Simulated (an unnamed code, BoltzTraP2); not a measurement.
# TlBr: deformation potentials from strained cells

Wanted: volume and shear deformation potentials of TlBr, with elastic constants from the same runs. The cell was relaxed beforehand at this level; its volume lies 11.3 % under that of the starting entry.

Main program and level: unnamed code; DFT LDA, scalar-relativistic, plane waves, PAW.

## 1. The structure

The structure is cubic, space group Fm-3m (No. 225). Conventional cell: a = 6.424 Å, b = 6.424 Å, c = 6.424 Å, α = 90.00°, β = 90.00°, γ = 90.00°. Tl has 6 Br at 3.21 Å nearest. Br has 6 Tl at 3.21 Å nearest. Farther neighbours and most contacts between anions are not listed.

## 2. Tight relaxation

The runs that follow take small differences, which need a base closer to rest than an ordinary relaxation gives.

Contents of input.yaml:

```yaml
crystal:
  lattice:
    - [0.0, 3.2120505949, 3.2120505949]
    - [3.2120505949, 0.0, 3.2120505949]
    - [3.2120505949, 3.2120505949, 0.0]
  atoms:
    - { symbol: Tl, position: [0.0, 0.0, 0.0] }
    - { symbol: Br, position: [0.5, 0.5, 0.5] }
kpoints:
  mp_grid: { grid: [8, 8, 8] }
hamiltonian:
  xc: lda
scf:
  occupations: { method: fixed }
output:
  forces: true
  stress: true
  eigenvalues: true
relax:
  adjacent_minimum: "off"
  f_tol: 0.001
  max_steps: 60
  cell: { stress_tol: 0.01 }
```

The run is started by

```bash
$ dft run input.yaml --threads 2 --pin off --max-ram 5120MiB --backend cpu --events-out ev --progress --plain --runs-dir out
```

Numbers of over 12 decimals in the logs are rounded to 6 here.

The log of the run:

```text
Engine: dft, x86_64-unknown-linux-gnu
Pseudopotentials: kind: paw
Pseudopotential: Tl, paw, valence charge 13, recommended cutoff 420 eV (normal), Tl.paw
Pseudopotential: Br, paw, valence charge 7, recommended cutoff 420 eV (normal), Br.paw
Functional definition: SPW92
  exchange = slater_x
  correlation = pw_c
Crystal: 2 atoms, lattice volume = 66.279 Å³
Basis set: ecut = 420 eV, 1291 PW (Γ)
[...]
--- Relaxed structure (2 steps of the walk, 2 accepted, 1 SCFs on fresh bases) ---
  F+E_penalty+E_count = -13841.88918054 eV   max|allowed force component| = 1.407e-29 eV/Å   (the final SCF, on the basis selected at the relaxed cell)
  cell:  # Å, volume = 66.2020 Å³
    - [0, 3.210804, 3.210804]
    - [3.210804, 0, 3.210804]
    - [3.210804, 3.210804, 0]
  atoms:
    - { symbol: Tl, position: [0, 0, 0] }
    - { symbol: Br, position: [0.500000, 0.500000, 0.500000] }
[key lines of the parts left out:]
SCF converged after 5 iterations
Free energy (F): -13841.889181 eV
Fermi energy:    4.896360 eV
P = ⅓ Tr σ = -0.0086 GPa (-0.086 kbar)
```

Run time: 1.8 s. Hardware: 2 threads of Intel Xeon Platinum 8488C (Sapphire Rapids), shared host; peak memory 0.38 GiB; 3.4 s of CPU time.

Little changed from the start: no atom moved by 0.005 Å and no cell edge by 0.1 %.

This step gave:

- free energy: -13841.8892 eV
- pressure: -0.008592 GPa
- energy per atom: -6920.9446 eV
- volume per atom: 33.10 Å³
- VBM k: 0, 0, -0.5
- CBM k: 0, 0, -0.5
- gap on the ground-state mesh: 1.490 eV
- direct gap on the ground-state mesh: 1.490 eV

## 3. Curvature at the band edges

Central differences along 13 directions give the curvature at each extremum. Two step lengths are used, which the caption names.

Contents of input.yaml:

```yaml
crystal:
  lattice:
    - [0.0, 3.2108039901, 3.2108039901]
    - [3.2108039901, 0.0, 3.2108039901]
    - [3.2108039901, 3.2108039901, 0.0]
  atoms:
    - { symbol: Tl, position: [0.0, 0.0, 0.0] }
    - { symbol: Br, position: [0.5, 0.5, 0.5] }
kpoints:
  mp_grid: { grid: [8, 8, 8] }
hamiltonian:
  xc: lda
scf:
  occupations: { method: gaussian, width: 0.01 }
  n_extra_bands: 8
output:
  eigenvalues: true
  eigenstates:
    kpoints:
      - [0.0, 0.0, -0.5]
      - [0.0, 0.004088123, -0.495911877]
      - [0.004088123, 0.0, -0.495911877]
      - [0.004088123, 0.004088123, -0.5]
      - [0.002890739, 0.002890739, -0.494218522]
      - [-0.002890739, 0.002890739, -0.5]
      - [0.002890739, 0.005781478, -0.497109261]
      - [-0.002890739, 0.0, -0.497109261]
      [... 98 more points cut here ...]
checkpoint:
  read: start.run
  write: ck
  compress: false
  write_wavefunctions: false
  write_every: 100000
```

The log of the run:

```text
[...]
Crystal: 2 atoms, lattice volume = 66.202 Å³
Basis set: ecut = 420 eV, 1291 PW (Γ)
Bands: 18, of which v1, the nominal top of the filled ones, is band 10 counted from 1 (9 counted from 0)
Symmetry: 48 space group operations
[...]
k-points: 29 of 512
[...]
--- Band table (eV; the first three rows and the last of 29) ---
  k-point 0: bands = [... 6 lower, 0.2698, 2.6892, 2.6892, 2.6892, 11.0824, 11.0824, 11.0824, 12.6046, ... 4 higher]
  k-point 1: bands = [... 6 lower, -0.0173, 2.7209, 2.7209, 3.0398, 9.8451, 10.4837, 10.4837, 12.4300, ... 4 higher]
  k-point 2: bands = [... 6 lower, -0.5393, 2.8022, 2.8022, 3.7531, 8.2303, 9.5397, 9.5397, 12.4240, ... 4 higher]
  k-point 28: bands = [... 6 lower, -0.1299, 1.4780, 1.4780, 3.7873, 8.3906, 9.7247, 9.7247, 13.6589, ... 4 higher]
[key lines of the parts left out:]
SCF converged after 3 iterations
Free energy (F): -13841.889181 eV
Fermi energy:    5.641312 eV
```

The job ended after 1.9 s (2 threads; peak memory 0.35 GiB).

Numbers from this step:

```
gap                             : 1.490 eV
least direct gap at the extrema : 1.490 eV
```

Principal masses from central differences at 0.008 and 0.03 1/Å; none where several bands meet, where no mass tensor could be fitted or where the gap at the point is too small for a parabola. Band extrema:

```csv
band,point,k1,k2,k3,valleys in the zone,degeneracy,E - E_VBM (eV),direct gap there (eV),m1 (m_e),m2 (m_e),m3 (m_e),DOS mass of one valley (m_e),conductivity mass (m_e),non-parabolicity (1/eV)
conduction,L,0,0,-0.5,4,1,1.49,1.49,0.234,0.274,0.274,0.26,0.259,-
valence,L,0,0,-0.5,4,1,0,1.49,0.288,0.288,0.308,0.295,0.295,-
```

The refined gap is 1.490 eV, within a few meV of the value on the ground-state mesh. Spin–orbit coupling is left out, and with these heavy atoms it can move the edges and change the masses.

## 4. Strained cell: uniform, +0.5 %

Uniform scaling of the cell gives the volume potentials and the stiffness against it.

The cell differs from the one that the last finished run ended in (a 4.541 → 4.563 Å, b 4.541 → 4.563 Å, c 4.541 → 4.563 Å).

Contents of input.yaml:

```yaml
crystal:
  lattice:
    - [0.0, 3.2268580101, 3.2268580101]
    - [3.2268580101, 0.0, 3.2268580101]
    - [3.2268580101, 3.2268580101, 0.0]
  atoms:
    - { symbol: Tl, position: [0.0, 0.0, 0.0] }
    - { symbol: Br, position: [0.5, 0.5, 0.5] }
kpoints:
  mp_grid: { grid: [6, 6, 6] }
hamiltonian:
  xc: lda
scf:
  occupations: { method: gaussian, width: 0.01 }
  n_extra_bands: 6
output:
  forces: true
  stress: true
  eigenvalues: true
  eigenstates:
    kpoints:
      - [0.0, 0.5, 0.0]
      - [0.5, 0.0, 0.0]
      - [0.0, 0.0, 0.5]
      - [0.5, 0.5, 0.5]
      - [0.0, 0.5, 0.0]
      - [0.5, 0.0, 0.0]
      - [0.0, 0.0, 0.5]
      - [0.5, 0.5, 0.5]
  write_potential: true
  volumetric_format: npy
```

The log of the run:

```text
[...]
Crystal: 2 atoms, lattice volume = 67.200 Å³
Basis set: ecut = 420 eV, 1363 PW (Γ)
Bands: 16, of which v1, the nominal top of the filled ones, is band 10 counted from 1 (9 counted from 0)
Symmetry: 48 space group operations
[...]
k-points: 16 of 216
[...]
k-point 0: bands = [... 6 lower, 0.0997, 2.5619, 2.5619, 2.5619, 10.8549, 10.8549, 10.8549, 12.4338, ... 2 higher]
  k-point 1: bands = [... 6 lower, -0.3320, 2.6140, 2.6140, 3.1057, 9.0840, 9.9623, 9.9623, 12.1909, ... 2 higher]
  k-point 2: bands = [... 6 lower, -0.9500, 2.7285, 2.7285, 4.0621, 7.1712, 8.8589, 8.8589, 12.5415, ... 2 higher]
  k-point 15: bands = [... 6 lower, -0.1470, 1.1319, 1.6383, 3.1743, 8.8016, 9.5111, 9.6514, 12.1838, ... 2 higher]
[key lines of the parts left out:]
SCF converged after 6 iterations
Free energy (F): -13841.887653 eV
Fermi energy:    5.460109 eV
P = ⅓ Tr σ = -0.3813 GPa (-3.813 kbar)
```

Wall time 0.7 s (2 threads); peak memory 0.36 GiB.

From the run's Fermi level; bands 1 to 10 are filled. Levels at the listed points:

```csv
k1,k2,k3,band 8 (eV),band 9 (eV),band 10 (eV),band 11 (eV),band 12 (eV),band 13 (eV)
0,0.5,0,-2.668,-2.668,-0.777,0.777,2.969,2.969
0.5,0,0,-2.668,-2.668,-0.777,0.777,2.969,2.969
0,0,0.5,-2.668,-2.668,-0.777,0.777,2.969,2.969
0.5,0.5,0.5,-2.668,-2.668,-0.777,0.777,2.969,2.969
0,0.5,0,-2.668,-2.668,-0.777,0.777,2.969,2.969
0.5,0,0,-2.668,-2.668,-0.777,0.777,2.969,2.969
0,0,0.5,-2.668,-2.668,-0.777,0.777,2.969,2.969
0.5,0.5,0.5,-2.668,-2.668,-0.777,0.777,2.969,2.969
```

The pressure is -0.38 GPa.

The run ends at a pressure of -0.38 GPa.

## 5. Strained cell: uniform, -0.5 %

The same strain reversed: the difference of the two runs gives the linear term.

The cell differs from the one that the last finished run ended in (a 4.563 → 4.518 Å, b 4.563 → 4.518 Å, c 4.563 → 4.518 Å).

Changes to input.yaml since step 4:

```diff
@@ -2,5 +2,5 @@
   lattice:
-    - [0.0, 3.2268580101, 3.2268580101]
-    - [3.2268580101, 0.0, 3.2268580101]
-    - [3.2268580101, 3.2268580101, 0.0]
+    - [0.0, 3.1947499702, 3.1947499702]
+    - [3.1947499702, 0.0, 3.1947499702]
+    - [3.1947499702, 3.1947499702, 0.0]
   atoms:
```

The log of the run:

```text
[...]
Crystal: 2 atoms, lattice volume = 65.214 Å³
Basis set: ecut = 420 eV, 1243 PW (Γ)
Bands: 16, of which v1, the nominal top of the filled ones, is band 10 counted from 1 (9 counted from 0)
Symmetry: 48 space group operations
[...]
k-points: 16 of 216
[...]
k-point 0: bands = [... 6 lower, 0.4442, 2.8199, 2.8199, 2.8199, 11.3145, 11.3145, 11.3145, 12.7791, ... 2 higher]
  k-point 1: bands = [... 6 lower, -0.0421, 2.8775, 2.8775, 3.4198, 9.4821, 10.3660, 10.3660, 12.5549, ... 2 higher]
  k-point 2: bands = [... 6 lower, -0.7176, 3.0043, 3.0043, 4.4424, 7.5194, 9.2141, 9.2141, 12.9265, ... 2 higher]
  k-point 15: bands = [... 6 lower, 0.1271, 1.3199, 1.8502, 3.4980, 9.1936, 9.8870, 10.0815, 12.6037, ... 2 higher]
[key lines of the parts left out:]
SCF converged after 6 iterations
Free energy (F): -13841.887611 eV
Fermi energy:    5.827150 eV
P = ⅓ Tr σ = 0.4108 GPa (4.108 kbar)
```

Run time: 0.68 s. Hardware: 2 threads; peak memory 0.36 GiB; 1.2 s of CPU time.

From the run's Fermi level; bands 1 to 10 are filled. Levels at the listed points:

```csv
k1,k2,k3,band 8 (eV),band 9 (eV),band 10 (eV),band 11 (eV),band 12 (eV),band 13 (eV)
0,0.5,0,-2.752,-2.752,-0.7116,0.7116,2.939,2.939
0.5,0,0,-2.752,-2.752,-0.7116,0.7116,2.939,2.939
0,0,0.5,-2.752,-2.752,-0.7116,0.7116,2.939,2.939
0.5,0.5,0.5,-2.752,-2.752,-0.7116,0.7116,2.939,2.939
0,0.5,0,-2.752,-2.752,-0.7116,0.7116,2.939,2.939
0.5,0,0,-2.752,-2.752,-0.7116,0.7116,2.939,2.939
0,0,0.5,-2.752,-2.752,-0.7116,0.7116,2.939,2.939
0.5,0.5,0.5,-2.752,-2.752,-0.7116,0.7116,2.939,2.939
```

The pressure is 0.41 GPa.

The run ends at a pressure of 0.41 GPa.

## 6. Strained cell: along z, +0.5 %

A stretch along z lowers the symmetry: it can split degenerate edges and shift valleys on the z axis against those on x and y.

The cell differs from the one that the last finished run ended in (a 4.518 → 4.552 Å, b 4.518 → 4.552 Å, c 4.518 → 4.541 Å).

Changes to input.yaml since step 5:

```diff
@@ -2,5 +2,5 @@
   lattice:
-    - [0.0, 3.1947499702, 3.1947499702]
-    - [3.1947499702, 0.0, 3.1947499702]
-    - [3.1947499702, 3.1947499702, 0.0]
+    - [0.0, 3.2108039901, 3.2268580101]
+    - [3.2108039901, 0.0, 3.2268580101]
+    - [3.2108039901, 3.2108039901, 0.0]
   atoms:
```

The log of the run:

```text
[...]
Crystal: 2 atoms, lattice volume = 66.533 Å³
Basis set: ecut = 420 eV, 1299 PW (Γ)
Bands: 16, of which v1, the nominal top of the filled ones, is band 10 counted from 1 (9 counted from 0)
Symmetry: 16 space group operations
[...]
k-points: 30 of 216
[...]
k-point 0: bands = [... 6 lower, 0.2130, 2.6395, 2.6395, 2.6608, 10.9546, 11.0325, 11.0325, 12.5323, ... 2 higher]
  k-point 1: bands = [... 6 lower, -0.2365, 2.6959, 2.7051, 3.2087, 9.2145, 10.0744, 10.1177, 12.3108, ... 2 higher]
  k-point 2: bands = [... 6 lower, -0.8734, 2.8180, 2.8200, 4.1872, 7.2856, 8.9602, 8.9922, 12.6683, ... 2 higher]
  k-point 29: bands = [... 6 lower, 0.5136, 0.9589, 1.9868, 1.9868, 9.9608, 10.0324, 10.8105, 10.8105, ... 2 higher]
[key lines of the parts left out:]
SCF converged after 6 iterations
Free energy (F): -13841.888545 eV
Fermi energy:    5.580895 eV
P = ⅓ Tr σ = -0.1290 GPa (-1.290 kbar)
```

The job ended after 0.99 s (2 threads; peak memory 0.38 GiB; 1.8 s of CPU time).

From the run's Fermi level; bands 1 to 10 are filled. Levels at the listed points:

```csv
k1,k2,k3,band 8 (eV),band 9 (eV),band 10 (eV),band 11 (eV),band 12 (eV),band 13 (eV)
0,0.5,0,-2.7,-2.692,-0.7555,0.7555,2.946,2.973
0.5,0,0,-2.7,-2.692,-0.7555,0.7555,2.946,2.973
0,0,0.5,-2.7,-2.692,-0.7555,0.7555,2.946,2.973
0.5,0.5,0.5,-2.7,-2.692,-0.7555,0.7555,2.946,2.973
0,0.5,0,-2.7,-2.692,-0.7555,0.7555,2.946,2.973
0.5,0,0,-2.7,-2.692,-0.7555,0.7555,2.946,2.973
0,0,0.5,-2.7,-2.692,-0.7555,0.7555,2.946,2.973
0.5,0.5,0.5,-2.7,-2.692,-0.7555,0.7555,2.946,2.973
```

At this level the gap is 1.51 eV on the k-mesh of the self-consistent run, which can miss the band edges.

## 7. Strained cell: along z, -0.5 %

The opposite sign, so that central differences cancel the even orders.

The cell differs from the one that the last finished run ended in (a 4.552 → 4.529 Å, b 4.552 → 4.529 Å, γ 59.8 → 60.2°).

Changes to input.yaml since step 6:

```diff
@@ -2,4 +2,4 @@
   lattice:
-    - [0.0, 3.2108039901, 3.2268580101]
-    - [3.2108039901, 0.0, 3.2268580101]
+    - [0.0, 3.2108039901, 3.1947499702]
+    - [3.2108039901, 0.0, 3.1947499702]
     - [3.2108039901, 3.2108039901, 0.0]
```

The log of the run:

```text
[...]
Crystal: 2 atoms, lattice volume = 65.871 Å³
Basis set: ecut = 420 eV, 1259 PW (Γ)
Bands: 16, of which v1, the nominal top of the filled ones, is band 10 counted from 1 (9 counted from 0)
Symmetry: 16 space group operations
[...]
k-points: 30 of 216
[...]
k-point 0: bands = [... 6 lower, 0.3279, 2.7179, 2.7399, 2.7399, 11.1330, 11.1330, 11.2131, 12.6551, ... 2 higher]
  k-point 1: bands = [... 6 lower, -0.1398, 2.7837, 2.7930, 3.3133, 9.3472, 10.2075, 10.2538, 12.4321, ... 2 higher]
  k-point 2: bands = [... 6 lower, -0.7959, 2.9099, 2.9120, 4.3140, 7.4017, 9.0779, 9.1113, 12.7966, ... 2 higher]
  k-point 29: bands = [... 6 lower, 0.6209, 1.0040, 2.0556, 2.0556, 10.1044, 10.1822, 10.9293, 10.9293, ... 2 higher]
[key lines of the parts left out:]
SCF converged after 6 iterations
Free energy (F): -13841.888534 eV
Fermi energy:    5.703256 eV
P = ⅓ Tr σ = 0.1349 GPa (1.349 kbar)
```

Run time: 0.96 s. Hardware: 2 threads; peak memory 0.38 GiB; 1.7 s of CPU time.

From the run's Fermi level; bands 1 to 10 are filled. Levels at the listed points:

```csv
k1,k2,k3,band 8 (eV),band 9 (eV),band 10 (eV),band 11 (eV),band 12 (eV),band 13 (eV)
0,0.5,0,-2.728,-2.72,-0.7337,0.7337,2.936,2.963
0.5,0,0,-2.728,-2.72,-0.7337,0.7337,2.936,2.963
0,0,0.5,-2.728,-2.72,-0.7337,0.7337,2.936,2.963
0.5,0.5,0.5,-2.728,-2.72,-0.7337,0.7337,2.936,2.963
0,0.5,0,-2.728,-2.72,-0.7337,0.7337,2.936,2.963
0.5,0,0,-2.728,-2.72,-0.7337,0.7337,2.936,2.963
0,0,0.5,-2.728,-2.72,-0.7337,0.7337,2.936,2.963
0.5,0.5,0.5,-2.728,-2.72,-0.7337,0.7337,2.936,2.963
```

The run ends at a pressure of 0.13 GPa.

## 8. Strained cell: shear along [111], +0.5 %

A shear along [111] gives the trigonal potential and C44.

The cell differs from the one that the last finished run ended in (a 4.529 → 4.564 Å, b 4.529 → 4.564 Å, c 4.541 → 4.564 Å, α 59.9 → 59.3°, β 59.9 → 59.3°, γ 60.2 → 59.3°).

Changes to input.yaml since step 7:

```diff
@@ -2,5 +2,5 @@
   lattice:
-    - [0.0, 3.2108039901, 3.1947499702]
-    - [3.2108039901, 0.0, 3.1947499702]
-    - [3.2108039901, 3.2108039901, 0.0]
+    - [0.0321080399, 3.2268580101, 3.2268580101]
+    - [3.2268580101, 0.0321080399, 3.2268580101]
+    - [3.2268580101, 3.2268580101, 0.0321080399]
   atoms:
```

The log of the run:

```text
[...]
Crystal: 2 atoms, lattice volume = 66.197 Å³
Basis set: ecut = 420 eV, 1279 PW (Γ)
Bands: 16, of which v1, the nominal top of the filled ones, is band 10 counted from 1 (9 counted from 0)
Symmetry: 12 space group operations
[...]
k-points: 32 of 216
[...]
k-point 0: bands = [... 6 lower, 0.2696, 2.6493, 2.7113, 2.7113, 11.0682, 11.0917, 11.0917, 12.4921, ... 2 higher]
  k-point 1: bands = [... 6 lower, -0.1824, 2.7146, 2.7620, 3.2676, 9.2844, 10.1341, 10.1703, 12.3665, ... 2 higher]
  k-point 2: bands = [... 6 lower, -0.8223, 2.8438, 2.8740, 4.2455, 7.3339, 8.9903, 9.0421, 12.7246, ... 2 higher]
  k-point 31: bands = [... 6 lower, -1.1360, 2.9534, 2.9534, 4.9296, 6.4243, 8.6703, 8.6703, 13.5689, ... 2 higher]
[key lines of the parts left out:]
SCF converged after 6 iterations
Free energy (F): -13841.888691 eV
Fermi energy:    5.651402 eV
P = ⅓ Tr σ = -0.0027 GPa (-0.027 kbar)
```

Elapsed: 1.1 s, on 2 threads; peak memory 0.38 GiB.

[end of part 1 of 2]

[Launcher and loader lines and one remark on files are left out of these logs.]

[Logs are printed without paths, hosts, clocks, repeated set-up lines and the standing remarks that a program may print on its own settings, such as how far it seeks lower states.]

[Hosts, paths, dates, database ids (printed as entryN), source tags and the programs' standing remarks are cut or masked in the printed files.]
